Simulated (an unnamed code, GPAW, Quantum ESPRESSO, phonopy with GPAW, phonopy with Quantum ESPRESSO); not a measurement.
# Li2O (Fm-3m): phonons from several programs

Aim: the phonons of Li2O (Fm-3m) from the forces of several programs and bases.

Program: the unnamed code. Level of theory: DFT PBE, scalar-relativistic, plane waves, PAW (first level). Results are calculated unless marked as measured.

Experimental background.

“Metastable Cation-Disordered Niobium Tungsten Oxides as Li-ion Battery Anode Materials” (2023, arxiv:2306.08735) reports for Li2O, antifluorite, by Raman spectroscopy (reference compound, spectrum in the supplementary information): Raman mode (T2g) about 520 cm⁻¹ [reference compound quoted in passing for comparison; spectrum shown only in the …].

## Step 1: Set-up

Symmetry: Fm-3m, No. 225, cubic system. The conventional cell has a = 4.610 Å, b = 4.610 Å, c = 4.610 Å, α = 90.00°, β = 90.00°, γ = 90.00°. Nearest to Li lie 4 O at 2.00 Å. Nearest to O lie 8 Li at 2.00 Å. Farther neighbours and most contacts between anions are not listed.

Structure file:

```cif
data_structure
_symmetry_space_group_name_H-M 'Fm-3m'
_symmetry_Int_Tables_number 225
_cell_length_a 4.6100
_cell_length_b 4.6100
_cell_length_c 4.6100
_cell_angle_alpha 90.000
_cell_angle_beta 90.000
_cell_angle_gamma 90.000
_cell_volume 97.97
loop_
_atom_site_label
_atom_site_type_symbol
_atom_site_symmetry_multiplicity
_atom_site_Wyckoff_symbol
_atom_site_fract_x
_atom_site_fract_y
_atom_site_fract_z
_atom_site_occupancy
Li1 Li 8 c 0.75000 0.25000 0.75000 1
O1 O 4 a 0.00000 0.00000 0.00000 1
```

## Step 2: A probe with smearing

A cheap run with smearing and empty bands tells whether the crystal has a gap, which sets the smearing width and the k meshes later on.

Contents of input.yaml:

```yaml
crystal:
  lattice:
    - [-2.305, 0.0, 2.305]
    - [0.0, 2.305, 2.305]
    - [-2.305, 2.305, 0.0]
  atoms:
    - { symbol: Li, position: [0.75, 0.75, 0.75] }
    - { symbol: Li, position: [0.25, 0.25, 0.25] }
    - { symbol: O, position: [0.0, 0.0, 0.0] }
kpoints:
  mp_grid: { grid: [6, 6, 6] }
hamiltonian:
  xc: pbe
scf:
  occupations: { method: gaussian, width: 0.1 }
output:
  forces: true
  stress: true
  eigenvalues: true
```

Command:

```
$ dft run input.yaml --threads 4 --pin off --max-ram 9216MiB --backend cpu --events-out ev --progress --plain --runs-dir out
```

Numbers of over 12 decimals in the logs are rounded to 6 here.

The program printed:

```text
Engine: dft, x86_64-unknown-linux-gnu
Pseudopotentials: kind: paw
Pseudopotential: Li, paw, valence charge 3, recommended cutoff 420 eV (normal), Li.paw
Pseudopotential: O, paw, valence charge 6, recommended cutoff 420 eV (normal), O.paw
Functional definition: PBE
  parameter kappa = 0.804
  parameter beta = 0.066725
  exchange = pbe_x(kappa = kappa, mu = beta*pi^2/3)
  correlation = pbe_c(beta = beta)
Crystal: 3 atoms, lattice volume = 24.493 Å³
Basis set: ecut = 420 eV, 531 PW (Γ), exchange–correlation on 48×48×48 points (8 copies of the dense FFT grid, shifted against one another)
Bands: 10, of which v1, the nominal top of the filled ones, is band 6 counted from 1 (5 counted from 0)
Symmetry: 48 space group operations
Space group: Fm-3m (ITA 225), of the structure as read, at distance tolerance 2.9e-5 Å
k-points: 16 of 216
Non-local potential: Li, projectors of the file, l = 0: 3, l = 1: 2, l = 2: 1
[...]
Σ components = -979.862195   (vs F -979.862195, Δ=0.00e0)
--- Forces (eV/Å), atoms counted from 1 ---
  atom   1  Li    -0.00000000    -0.00000000    -0.00000000
  atom   2  Li    -0.00000000     0.00000000    -0.00000000
  atom   3  O      0.00000000     0.00000000     0.00000000
  max |Σ_I F_I| component: 3.70e-17 eV/Å
--- Stress (GPa, compression-positive) ---
        0.850163       0.000000       0.000000
       -0.000000       0.850163      -0.000000
        0.000000       0.000000       0.850163
  P = ⅓ Tr σ = 0.8502 GPa (8.502 kbar)
--- Band table (eV; the first three rows and the last of 16) ---
  k-point 0: bands = ["-39.9705", "-39.6342", "-12.4789", "2.9730", "2.9730", "2.9730", "8.2852", "14.9530", "14.9530", "14.9530"]
  k-point 1: bands = ["-39.9445", "-39.6536", "-12.4274", "2.1319", "2.8516", "2.8516", "8.9894", "14.9516", "15.2899", "15.2899"]
  k-point 2: bands = ["-39.8762", "-39.7086", "-12.3159", "0.7760", "2.6278", "2.6278", "10.5562", "14.2711", "15.3397", "15.3397"]
  k-point 15: bands = ["-39.8113", "-39.7565", "-12.2006", "1.2423", "1.4245", "1.5315", "9.4404", "14.3670", "16.8598", "17.4576"]
[key lines of the parts left out:]
SCF converged after 6 iterations
Free energy (F): -979.862195 eV
Fermi energy:    5.475165 eV
```

Elapsed: 0.28 s, on 4 threads of Intel Xeon Platinum 8375C at 2.90GHz (Ice Lake), shared host; peak memory 0.32 GiB; 0.63 s of CPU time.

Numbers from this step:

| Quantity | Value |
| --- | --- |
| pressure | 0.8502 GPa |
| gap on the k-mesh | 5.004 eV |
| volume per atom | 8.164 Å³ |

A gap of 5.0 eV opens on this mesh, so the crystal is taken as an insulator; the start stands at 0.85 GPa.

## Step 3: Relaxation

Harmonic phonons need atoms free of forces, and the cell at zero pressure is wanted, so the reference level first brings cell and atoms to rest.

input.yaml, the sections that differ from step 2:

```yaml
kpoints:
  mp_grid: { grid: [8, 8, 8] }
scf:
  occupations: { method: gaussian, width: 0.02 }
output:
  forces: true
  stress: true
  eigenvalues: true
  write_density: true
  write_potential: true
  elf: true
  volumetric_format: npy
relax:
  adjacent_minimum: "off"
  f_tol: 0.005
  max_steps: 80
  cell: { stress_tol: 0.05 }
# crystal, hamiltonian: as in step 2
```

The program printed:

```text
[...]
Crystal: 3 atoms, lattice volume = 24.493 Å³
Basis set: ecut = 420 eV, 531 PW (Γ), exchange–correlation on 48×48×48 points (8 copies of the dense FFT grid, shifted against one another)
Bands: 10, of which v1, the nominal top of the filled ones, is band 6 counted from 1 (5 counted from 0)
Symmetry: 48 space group operations
[...]
k-points: 29 of 512
[...]
SCF iter   1: F=—  HF=-979.862134 eV  |F-HF|=—  |Δ(HF+E_count)|=         —  Δρ=5.05e-4  dr2=1.08e-5  ethr=1.77e-3  ⟨swp⟩=5.8  Hψ=1665  notcnv=0
[...]
SCF iter   6: F=-979.862097 eV  HF=-979.862097 eV  |F-HF|=2.00e-9  |Δ(HF+E_count)|=   4.30e-9  Δρ=3.61e-6  dr2=2.56e-9  ethr=1.94e-10  ⟨swp⟩=4.2  Hψ=1177  notcnv=0
SCF 1 converged in 6 iterations: F = -979.862097 eV  dr2 = 2.56e-9
[...]
relax step   1: F+E_penalty+E_count = -979.86209716 eV  Δ(F+E_penalty+E_count) = +0.000e0 eV  max|allowed force component| = 3.084e-17 eV/Å  Δτ_max = 0.0000 Å  P = +0.849 GPa  Ω = 24.493 Å³  (6 SCF iters, dr2 threshold 1.00e-7 eV, accepted)
[...]
relax step   2: F+E_penalty+E_count = -979.86220777 eV  Δ(F+E_penalty+E_count) = -1.106e-4 eV  max|allowed force component| = 4.086e-17 eV/Å  Δτ_max = 0.0000 Å  P = +0.561 GPa  Ω = 24.574 Å³  energy of the carried Pulay correction = -2.448e-4 eV  (6 SCF iters, dr2 threshold 3.00e-7 eV, accepted)
[...]
relax step   4: F+E_penalty+E_count = -979.86279389 eV  Δ(F+E_penalty+E_count) = -7.861e-4 eV  max|allowed force component| = 9.098e-17 eV/Å  Δτ_max = 0.0000 Å  P = +0.057 GPa  Ω = 24.733 Å³  stress off target by 5.70e-2 GPa  SCF on the basis re-selected at this cell (its energy is not comparable with the rows above)  (6 SCF iters)
[...]
relax step   6: F+E_penalty+E_count = -979.86274769 eV  Δ(F+E_penalty+E_count) = +5.571e-12 eV  max|allowed force component| = 8.327e-17 eV/Å  Δτ_max = 0.0000 Å  P = +0.004 GPa  Ω = 24.750 Å³  stress off target by 3.76e-3 GPa  SCF on the basis re-selected at this cell (its energy is not comparable with the rows above)  (7 SCF iters)
basis re-selected at this cell: Δ(F+E_penalty+E_count) = +5.571e-12 eV, ΔP = +0.001 GPa vs the last step (what re-selecting the basis moved, of the pressure what is left beyond the Pulay correction that the steps carried, after the strain that the cell walked since its last selection, with what the two solves' SCF thresholds leave and, on support functions, any second-order correction that the steps lacked; it is no  [...]
SCF converged after 7 iterations
Free energy (F): -979.862748 eV
[...]
Internal energy: -979.862748 eV  (E = F + TS)
E sigma→0 (E₀):  -979.862748 eV
Fermi energy:    5.393234 eV
[...]
--- Stress (GPa, compression-positive) ---
        0.003755      -0.000000       0.000000
       -0.000000       0.003755      -0.000000
       -0.000000      -0.000000       0.003755
  P = ⅓ Tr σ = 0.0038 GPa (0.038 kbar)
--- Band table (eV; the first three rows and the last of 29) ---
[...]
--- Relaxed structure (4 steps of the walk, 4 accepted, 2 SCFs on fresh bases) ---
  F+E_penalty+E_count = -979.86274769 eV   max|allowed force component| = 8.327e-17 eV/Å   (the final SCF, on the basis selected at the relaxed cell)
  cell:  # Å, volume = 24.7498 Å³
    - [-2.313025, 0, 2.313025]
    - [0, 2.313025, 2.313025]
    - [-2.313025, 2.313025, 0]
  atoms:
    - { symbol: Li, position: [0.750000, 0.750000, 0.750000] }
    - { symbol: Li, position: [0.25, 0.25, 0.25] }
    - { symbol: O, position: [0, 0, 0] }
```

Wall time 1.9 s (4 threads); peak memory 0.36 GiB; 5 s of CPU time.

The steps of the relaxation:

```csv
step,energy less that of the first step (eV),largest force component (eV/Å),pressure (GPa),volume (Å³)
1,0.0000,0.0000,0.85,24.49
2,-0.0001,0.0000,0.56,24.57
3,0.0001,0.0000,0.01,24.73
4*,-0.0007,0.0000,0.06,24.73
5,-0.0007,0.0000,0.00,24.75
6*,-0.0007,0.0000,0.00,24.75
```

Relaxation steps marked * repeat the geometry before them on a plane-wave basis chosen anew for their cell, so energy and pressure can jump there.

The run keeps the 48 symmetry operations that it works with, so distortions that break them were not tested.

```csv
"conventional cell, symmetrised",before,after,change
a (Å),4.610,4.626,+0.3 %
b (Å),4.610,4.626,+0.3 %
c (Å),4.610,4.626,+0.3 %
volume (Å³/atom),8.16,8.25,+1.0 %
```

The relaxed structure:

```
Li O
1.0
    -2.31303    0.00000    2.31303
     0.00000    2.31303    2.31303
    -2.31303    2.31303    0.00000
Li O
2 1
Direct
  0.75000 0.75000 0.75000
  0.25000 0.25000 0.25000
  0.00000 0.00000 0.00000
```

Worked out from the results:

* pressure: 0.003755 GPa
* gap on the k-mesh: 4.984 eV
* volume per atom: 8.250 Å³

## Step 4: Tight relaxation

Linear response wants forces and stress near zero, so the relaxation is tightened. Mesh or smearing change with it, which can move the cell a little.

Contents of input.yaml:

```yaml
crystal:
  lattice:
    - [-2.3130253922, 0.0, 2.3130253922]
    - [0.0, 2.3130253922, 2.3130253922]
    - [-2.3130253922, 2.3130253922, 0.0]
  atoms:
    - { symbol: Li, position: [0.75, 0.75, 0.75] }
    - { symbol: Li, position: [0.25, 0.25, 0.25] }
    - { symbol: O, position: [0.0, 0.0, 0.0] }
kpoints:
  mp_grid: { grid: [8, 8, 8] }
hamiltonian:
  xc: pbe
scf:
  occupations: { method: fixed }
output:
  forces: true
  stress: true
  eigenvalues: true
relax:
  adjacent_minimum: "off"
  f_tol: 0.001
  max_steps: 60
  cell: { stress_tol: 0.01 }
```

The program printed:

```text
[...]
Crystal: 3 atoms, lattice volume = 24.750 Å³
Basis set: ecut = 420 eV, 531 PW (Γ), exchange–correlation on 48×48×48 points (8 copies of the dense FFT grid, shifted against one another)
Bands: 10, of which v1, the nominal top of the filled ones, is band 6 counted from 1 (5 counted from 0)
Symmetry: 48 space group operations
[...]
k-points: 29 of 512
[...]
SCF iter   1: F=—  HF=-979.862829 eV  |F-HF|=—  |Δ(HF+E_count)|=         —  Δρ=4.83e-4  dr2=8.73e-6  ethr=1.77e-3  ⟨swp⟩=4.0  Hψ=1512  notcnv=0  defer=35
[...]
SCF iter   6: F=-979.862748 eV  HF=-979.862748 eV  |F-HF|=4.22e-8  |Δ(HF+E_count)|=   2.44e-8  Δρ=1.68e-5  dr2=5.54e-8  ethr=8.33e-10  ⟨swp⟩=5.1  Hψ=1411  notcnv=0
SCF 1 converged in 6 iterations: F = -979.862748 eV  dr2 = 5.54e-8
[...]
relax step   1: F+E_penalty+E_count = -979.86274766 eV  Δ(F+E_penalty+E_count) = +0.000e0 eV  max|allowed force component| = 2.776e-17 eV/Å  Δτ_max = 0.0000 Å  P = +0.003 GPa  Ω = 24.750 Å³  (6 SCF iters, dr2 threshold 1.00e-7 eV, accepted)
[...]
SCF 2 converged in 6 iterations: F = -979.862748 eV  dr2 = 3.75e-13
relax step   2: F+E_penalty+E_count = -979.86274769 eV  Δ(F+E_penalty+E_count) = -3.076e-8 eV  max|allowed force component| = 1.542e-17 eV/Å  Δτ_max = 0.0000 Å  P = +0.004 GPa  Ω = 24.750 Å³  stress off target by 3.77e-3 GPa  SCF on the basis re-selected at this cell (its energy is not comparable with the rows above)  (6 SCF iters)
[...]
SCF converged after 6 iterations
Free energy (F): -979.862748 eV
[...]
Internal energy: -979.862748 eV  (E = F + TS)
E sigma→0 (E₀):  -979.862748 eV
Fermi energy:    2.901393 eV
[...]
--- Stress (GPa, compression-positive) ---
        0.003774      -0.000000       0.000000
       -0.000000       0.003774       0.000000
       -0.000000       0.000000       0.003774
  P = ⅓ Tr σ = 0.0038 GPa (0.038 kbar)
--- Band table (eV; the first three rows and the last of 29) ---
[...]
--- Relaxed structure (1 steps of the walk, 1 accepted, 1 SCFs on fresh bases) ---
[...]
cell:  # Å, volume = 24.7498 Å³
    - [-2.3130253922, 0.0, 2.3130253922]
    - [0.0, 2.3130253922, 2.3130253922]
    - [-2.3130253922, 2.3130253922, 0.0]
  atoms:
    - { symbol: Li, position: [0.75, 0.75, 0.75] }
    - { symbol: Li, position: [0.25, 0.25, 0.25] }
    - { symbol: O, position: [0.0, 0.0, 0.0] }
```

Elapsed: 0.64 s, on 4 threads; peak memory 0.35 GiB; 1.8 s of CPU time.

Little changed from the start: no atom moved by 0.005 Å and no cell edge by 0.1 %.

Worked out from the results:

```
pressure : 0.003774 GPa
```

The pressure is down to 0.004 GPa, small enough for phonons.

## Step 5: Linear response in the unnamed code

Linear response needs no supercell and no finite shift, so it serves as the reference. The field response is left out, so that neither side holds an LO-TO term.

input.yaml, the sections that differ from step 4:

```yaml
output:
  eigenvalues: true
phonons:
  method: dfpt
  qmesh: [2, 2, 2]
  temperatures: { t_max: 1000, t_step: 50 }
  qpath:
    path:
      - [[0.0, 0.0, 0.0], [0.0, 0.5, 0.5], [0.0, 0.625, 0.375]]
      - [[-0.375, 0.375, 0.0], [0.0, 0.0, 0.0], [0.0, 0.5, 0.0], [-0.25, 0.5, 0.25], [0.0, 0.5, 0.5]]
    npoints: 12
  dielectric: false
# crystal, kpoints, hamiltonian, scf: as in step 4
# relax: removed
```

The program printed:

```text
[...]
Crystal: 3 atoms, lattice volume = 24.750 Å³
Basis set: ecut = 420 eV, 531 PW (Γ), exchange–correlation on 48×48×48 points (8 copies of the dense FFT grid, shifted against one another)
Bands: 10, of which v1, the nominal top of the filled ones, is band 6 counted from 1 (5 counted from 0)
Symmetry: 48 space group operations
k-points: 29 of 512
[...]
SCF iter   1: F=—  HF=-979.862840 eV  |F-HF|=—  |Δ(HF+E_count)|=         —  Δρ=4.84e-4  dr2=8.81e-6  ethr=1.77e-3  ⟨swp⟩=4.0  Hψ=1510  notcnv=0  defer=35
[...]
SCF iter  10: F=-979.862748 eV  HF=-979.862748 eV  |F-HF|=1.14e-13  |Δ(HF+E_count)|=  8.53e-12  Δρ=6.60e-9  dr2=7.30e-15  ethr=1.00e-12  ⟨swp⟩=4.1  Hψ=872  notcnv=0
SCF 1 converged in 10 iterations: F = -979.862748 eV  dr2 = 7.30e-15
[...]
NSCF: frozen V_eff on 29 k-points
[...]
DFPT response loops at q = (0, 0, 0) (fractional): preconditioner auto → none (the input reference at scf.mixing.eps_inf says where Resta's filter doesn't serve); β = 0.50; Broyden in place of MSR1
[...]
SCF converged after 10 iterations
Free energy (F): -979.862748 eV
[...]
Internal energy: -979.862748 eV  (E = F + TS)
E sigma→0 (E₀):  -979.862748 eV
Fermi energy:    2.901393 eV
[...]
--- Band table (eV; the first three rows and the last of 29) ---
[...]
--- Phonons (Γ-DFPT): 2 representative perturbations + reference (Σ response iterations 7) ---
  ASR residual: 7.247e-5 → 0.000e0 eV/Å²; symmetrization residual: 9.041e-7 eV/Å²
  ASR residual per site (eV/Å²): 7.25e-5 7.25e-5 7.24e-5
  Γ frequencies (cm⁻¹): 0.00 0.00 0.00 422.20 422.20 422.20 519.42 519.42 519.42
--- Phonons (arbitrary-q DFPT): 3 irreducible q on the 2×2×2 mesh ---
  q = [0.0000, 0.0000, 0.0000] (star 1, of the zone-centre solve; hermiticity 3.71e-7, symmetrization 1.53e-13): -0.00 -0.00 0.00 422.20 422.20 422.20 519.42 519.42 519.42
  q = [0.0000, 0.0000, -0.5000] (star 4, 2 solved perturbations on 150 of 512 k-point pairs; hermiticity 1.80e-7, symmetrization 8.40e-14): 275.03 275.03 394.23 440.14 440.14 452.90 452.90 554.71 557.33
  q = [0.0000, -0.5000, -0.5000] (star 3, 4 solved perturbations in 308 linear systems a pass and spin channel, the states on 95 of 512 k-point pairs; hermiticity 1.94e-7, symmetrization 9.46e-14): 215.09 260.46 260.46 356.51 356.51 460.14 573.47 573.47 714.42
  sum rule: each row above includes the acoustic sum rule's correction from the zone centre's row sums; it moved no ω² by more than (1.69 cm⁻¹)²
  mesh force constants: q→R imaginary residual 3.63e-17; ASR residual 7.247e-5 → 0.000e0 eV/Å²; symmetrization residual 3.553e-15 eV/Å²
  interpolated dispersion: 74 rows × 9 modes
  density of states and harmonic sums: on the 24×24×24 q-mesh, interpolated from the force constants of a 2×2×2 supercell (no non-analytic term)
  largest difference from the sums on the solved wave vectors: F 5.10e-2 eV, S 8.33e-5 and C_V 3.23e-5 eV/K
  zero-point energy: 0.231816 eV/cell   skipped modes (ω ≤ 0): 3   left out of the sums: 2.41e-5 of the cell's modes: C_V's classical limit lies that fraction below 3 k_B per atom; for a crystal, a wire or a layer, F and S can be off by more, and a phonons.interpolated_qmesh denser along its periods is the remedy for the sampling
```

The job ended after 4.7 s (4 threads; peak memory 0.5 GiB; 16 s of CPU time).

Worked out from the results:

* sum-rule residual before enforcement: 7.25e-5 eV/Å²
* lowest frequency on the path: 0 cm⁻¹
* share of modes beyond 3i cm⁻¹ on the dense interpolated mesh: 0
* mean frequency: 415.5 cm⁻¹
* Debye temperature (second moment): 810 K
* logarithmic mean frequency: 391.3 cm⁻¹
* highest optical zone-centre mode (no LO-TO term): 519.4 cm⁻¹
* lowest optical zone-centre mode: 422.2 cm⁻¹
* lowest mode on the q mesh (acoustic ones at the zone centre apart): 215.1 cm⁻¹
* zero-point energy per atom: 77.27 meV
* heat capacity at 300 K: 17.94 J/(mol atoms K)
* vibrational entropy at 300 K: 13.23 J/(mol atoms K)

Frequencies (cm⁻¹) at each irreducible wavevector; negative means imaginary. Frequencies by wavevector:

```csv
q (fractions),star,mode 1,mode 2,mode 3,mode 4,mode 5,mode 6,mode 7,mode 8,mode 9
0 0 0,1,0,0,0,422.2,422.2,422.2,519.4,519.4,519.4
0 0 -0.5,4,275,275,394.2,440.1,440.1,452.9,452.9,554.7,557.3
0 -0.5 -0.5,3,215.1,260.5,260.5,356.5,356.5,460.1,573.5,573.5,714.4
```

No LO-TO term; unit eigenvectors of the mass-weighted matrix. Modes at Γ, with each element's share of the kinetic energy:

```csv
mode,frequency (cm⁻¹),symmetry,Li %,O %
1,0.0,T1u,46,54
2,0.0,T1u,46,54
3,0.0,T1u,46,54
4,422.2,T1u,54,46
5,422.2,T1u,54,46
6,422.2,T1u,54,46
7,519.4,T2g,100,0
8,519.4,T2g,100,0
9,519.4,T2g,100,0
```

Displacements in mode 4 (422.2 cm⁻¹), the largest set to 1:
```
Li1 -0.58  0.23 -1.00
Li2 -0.58  0.23 -1.00
O3   0.51 -0.20  0.87
```

Displacements in mode 8 (519.4 cm⁻¹), the largest set to 1:
```
Li1  0.73 -0.01  1.00
Li2 -0.73  0.01 -1.00
O3   0.00  0.00  0.00
```

The lowest mode on the 2×2×2 mesh, acoustic ones at Γ apart, lies at 215 cm⁻¹.

## Step 6: The level's own cell, Quantum ESPRESSO PBE

A level has its own equilibrium cell, which is sought here; levels that aren't relaxed below take the first one's cell. Plane waves with GBRV ultrasoft potentials: the basis doesn't move with the atoms and converges with the cutoff.

This step: DFT PBE, plane waves, GBRV ultrasoft pseudopotentials (Quantum ESPRESSO 7.5).

Contents of relax.py:

```python
import os
import numpy as np
from ase.io import read, write
from ase.calculators.espresso import Espresso, EspressoProfile
from ase.constraints import FixSymmetry
from ase.optimize import BFGS
from ase.filters import FrechetCellFilter

def calculator(label):
    return Espresso(profile=EspressoProfile(command='mpirun -n 4 pw.x -nk 4', pseudo_dir=os.path.abspath('pseudo')), directory=label,
                    pseudopotentials={'Li': 'Li.upf', 'O': 'O.upf'}, kpts=(8, 8, 8),
                    input_data=dict(ecutwfc=61.0, ecutrho=366.0, occupations='smearing', smearing='gaussian', degauss=0.002, conv_thr=1e-10,
                                    mixing_beta=0.7, electron_maxstep=200, tprnfor=True, tstress=True))

atoms = read('POSCAR')
atoms.set_constraint(FixSymmetry(atoms, symprec=1e-3))
atoms.calc = calculator('relax')
opt = BFGS(FrechetCellFilter(atoms), trajectory='relax.traj')
if not opt.run(fmax=0.002, steps=80):
    raise RuntimeError('relaxation not converged')
print('cell', atoms.cell.cellpar().round(4), 'volume per atom', round(atoms.get_volume() / len(atoms), 4))
```

Contents of POSCAR:

```
Li O 
 1.0000000000000000
    -2.3130253922000001    0.0000000000000000    2.3130253922000001
     0.0000000000000000    2.3130253922000001    2.3130253922000001
    -2.3130253922000001    2.3130253922000001    0.0000000000000000
 Li  O  
   2   1
Direct
  0.7500000000000000  0.7500000000000000  0.7500000000000000
  0.2500000000000000  0.2500000000000000  0.2500000000000000
 -0.0000000000000000  0.0000000000000000 -0.0000000000000000
```

Command:

```
$ python relax.py
```

The program printed:

```text
[clock times left out]
Step          Energy          fmax
BFGS:    0     -836.833683        0.001113
cell [ 3.2711  3.2711  3.2711 60.     60.     60.    ] volume per atom 8.2499
```

Little changed from the start: no atom moved by 0.005 Å and no cell edge by 0.1 %.

Its volume is that of the first level within 0.05 %. The cutoff is raised for this step, since the stress converges more slowly than the forces and a low one would shrink the cell.

(Continued in part 2 of 3.)

[Host names and launcher messages were left out of these logs when they were recorded.]

[Logs are printed without paths, hosts, clocks, repeated set-up lines and the standing remarks that a program may print on its own settings, such as how far it seeks lower states.]

[Hosts, paths, dates, database ids (printed as entryN), source tags and the programs' standing remarks are cut or masked in the printed files.]
